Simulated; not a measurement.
# Self-trapping of an added electron in YVO4 (I4_1/amd), part 3 of 3

Question: is an added electron in YVO4 (I4_1/amd) a free carrier or a small polaron? The trial puts it on one Y atom. The model is a cell of 48 host atoms; several levels of theory are compared, with their cost.

Plane-wave PAW DFT, HSE06 form with 0.35 exact exchange; relaxation of all atoms of a supercell at fixed charge in a uniform background; PAW set soft_1.

So far. Step 4 (States in the gap, HSE06 (α = 0.35)): Uncorrected and at zero smearing, the relaxed cell lies 0.60 eV below the carrier in the undistorted cell. Step 5 (Placing the level against the band edges): Counted from the neutral cell, this state lies 0.76 eV below a free electron at the conduction bottom.

In doubt: where a d or f shell is part filled, a hybrid can land on a higher state (step 4), so the values of those runs are not to be relied on.

## (6) Koopmans check

Level of this step: place-levels on HSE06 form with 0.35 exact exchange runs: charge-transition levels and formation energies with image-charge correction and potential alignment at the atomic sites; PAW set soft_1.

With the atoms held, the electron is taken out again. If the energy is linear in the filling of the trapped state, its one-particle level equals the difference of the two total energies; the miss tells whether the cure for self-interaction is too weak or too strong.

Input file vertical.hyb.yaml:

```yaml
host:
  run: host.hyb.run
states: [qm1_M1_trap.hyb.run, q0_ideal.hyb.run]
geometry_from:
  qm1_M1_trap.hyb.run: qm1_M1_trap.hrelax.run
  q0_ideal.hyb.run: q0_ideal.hrelax.run
  host.hyb.run: host.hrelax.run
  qm1_M1_trap.hyb.at_q0.run: qm1_M1_trap.hrelax.run
chemical_potentials: {}
epsilon: [4.01, 4.01, 4.89]
static_epsilon: [9.78, 9.78, 15.47]
vertical:
  - { from: qm1_M1_trap.hyb.run, to: qm1_M1_trap.hyb.at_q0.run, alignment: { sites: { defect_position: [0.5, 0.5, 0.5] } } }
```

Started as:

```bash
$ dft place-levels vertical.hyb.yaml -- --threads 8 --pin off --max-ram 17899MiB
```

Numbers of over 12 decimals in the logs are rounded to 6 here.

What it wrote:

```text
[...]
(0/-1) 4.587 eV above the valence edge, 0.759 eV under the conduction edge
formation energy of charge 0: -0.000 eV with the Fermi level at the valence edge
formation energy of charge -1: +4.587 eV with the Fermi level at the valence edge
vertical -1 to 0: +1.912 eV against the conduction edge, -3.434 eV against the valence edge
  from vertical[0].from (qm1_M1_trap.hyb.run) to vertical[0].to (qm1_M1_trap.hyb.at_q0.run): correction +0.107 eV (with +0.000 eV of the moments' energy among images, -0.015 omitted), at epsilon [4.01, 4.01, 4.89], the first's at [9.78, 9.78, 15.47]; [...]
  one-particle level at charge -1: +3.134 eV over the valence edge, correction +0.367 eV
  of that level: its mesh has one k-point along a cell vector, or a list of points, so that it can be tenths of an eV off: output.eigenstates.nscf_kmesh removes part of the error, and two divisions an axis in kpoints.mp_grid remove most of it
  one-particle level at charge 0: +3.985 eV over the valence edge, correction -0.581 eV
[...]
the defect's cells are sampled to repeats of 9.46 Å, like sampling
  charge 0: +0.000 eV for its dipole among its images, +0.000 omitted
[...]
charge -1: by its potential at epsilon [4.01, 4.01, 4.89] it stands at 0.250 0.250 0.750, with an rms radius of about 0.4 Å (0.2 0.2 0.2 Å across the planes of the cell's vectors)
[...]
of vertical[0].from (qm1_M1_trap.hyb.run): its only k-point is the zone centre, where a defect's energies can be off by tenths of an eV or more: see "From the zone centre to a mesh" in the quickstart; [...]
  of vertical[0].to (qm1_M1_trap.hyb.at_q0.run): its only k-point is the zone centre, where a defect's energies can be off by tenths of an eV or more: see "From the zone centre to a mesh" in the quickstart; [...]
```

The job ended after 0.99 s (8 threads of Arm Neoverse V2, shared host).

For the trial state:

| vertical level from total energies (eV) | its correction (eV) | one-particle level at charge −1 (eV) | at charge 0 (eV) |
| --- | --- | --- | --- |
| 3.43 | -0.11 | 3.13 | 3.99 |

All above the valence top and corrected for the images. The level at charge −1 misses the vertical level by 0.30 eV, less than the image corrections that enter it (0.37 eV on the one-particle level, -0.11 eV on the vertical one), so the test is rough.

## (7) Relaxing again with PBEsol

As a control, the same structure relaxes without exact exchange or U. The start is the structure of HSE06 (α = 0.35).

Input file qm1_M1_trap.semirelax/input.yaml:

```yaml
crystal:
  checkpoint: "../qm1_M1_trap.hrelax.run"
  host: checkpoint
total_charge: -1
basis:
  ecutwfc: 420
  xc_grid: 2
hamiltonian:
  xc: pbesol
  pseudopotentials: { kind: paw, paw: { folder: soft_1 }, xc_functional: pbe }
kpoints:
  mp_grid: { grid: [1, 1, 1] }
magnetization:
  spin_polarized: true
  initial_magnetization: 1
  spin_locking: { lock_magnetization: hard }
scf:
  occupations: { method: fermi_dirac, width: 0.01 }
  max_iter: 80
output:
  forces: true
  charged_corrections:
    epsilon: [4.01, 4.01, 4.89]
    static_epsilon: [9.78, 9.78, 15.47]
    defect_position: [0.5, 0.5, 0.5]
relax:
  f_tol: 0.02
  max_steps: 60
  escape_saddle: false
checkpoint:
  read: "../qm1_M1_trap.hrelax.run"
  write: "../qm1_M1_trap.semirelax.run"
  compress: false
  write_wavefunctions: true
  write_every: 100000
```

Started as:

```bash
$ dft run input.yaml --threads 8 --pin off --max-ram 17899MiB --backend cpu --events-out ev --progress --plain --runs-dir out
```

It took 20 s on 8 threads; peak memory 1.3 GiB.

The relaxation took 4 steps and gained 0.70 eV, a gain that holds the host's own adjustment to the other functional too.

From the single point at the end of this step. The sizes of the moments in the atoms' spheres add to about 0.9 μB, shared by about 14 atoms in effect: the carrier has spread out.

No level is given here: the program refused to align this charged cell with the host.

## (8) All levels of theory side by side

| level of theory | atoms | gap (eV) | atoms that share the moment | localised | energy against the free electron (eV) | Koopmans miss (eV) | time for the trial state |
| --- | --- | --- | --- | --- | --- | --- | --- |
| HSE06 (α = 0.35) † | relaxed | 5.35 | 1.1 | yes | -0.76 | -0.30 | 14 min |
| PBEsol | relaxed | - | about 14 | no | - | - | 27 s |

† Here where a d or f shell is part filled, a hybrid can land on a higher state, so a lower state with the carrier may exist.

## (9) What came out

```json
{"carrier localised (PBEsol)": "no", "state found, lowest state in doubt (HSE06 (α = 0.35))": "localised"}
```

What this shows: With HSE06 (α = 0.35) the electron is localised, mostly on V10, and lies 0.76 eV below the free carrier: a stable small polaron at this level. That is 3.1 Å from the trial site: the carrier left it and was trapped elsewhere. Where a d or f shell is part filled, a hybrid can land on a higher state, so a lower state with the carrier may exist; the numbers describe the state found. Among the unlike neighbours of V10, the distance changes most, or as much as any, to O25, from 1.69 to 1.77 Å (HSE06 (α = 0.35)). The answer hangs on the method: localised after relaxing with HSE06 (α = 0.35), spread with PBEsol. Semilocal functionals favour spread carriers, so their answer alone decides nothing. The Koopmans misses (0.30 eV with HSE06 (α = 0.35)) allow no firm verdict on self-interaction, since the alignment is centred on the trial site, which the carrier left. A relaxation step took 95 s with HSE06 (α = 0.35) and 5 s with PBEsol. Band edges are read at the supercell's zone centre, where a test without exact exchange finds the host's gap within 0.05 eV of that on a dense mesh. The point with the carrier in the undistorted cell ran without the search for lower states. One trial site was relaxed, so another site or form can lie lower. What this leaves open: sampling at the zone centre alone can move energies of charged and open-shell states by tenths of an eV or more in cells of this size.

[Logs are printed without paths, hosts, clocks, repeated set-up lines and the standing remarks that a program may print on its own settings, such as how far it seeks lower states.]

[Hosts, paths, dates, database ids (printed as entryN), source tags and the programs' standing remarks are cut or masked in the printed files.]

[For some hosts the program warned that the k-mesh of the response run may be too coarse for force constants and the static dielectric constant; such warnings are not shown here.]
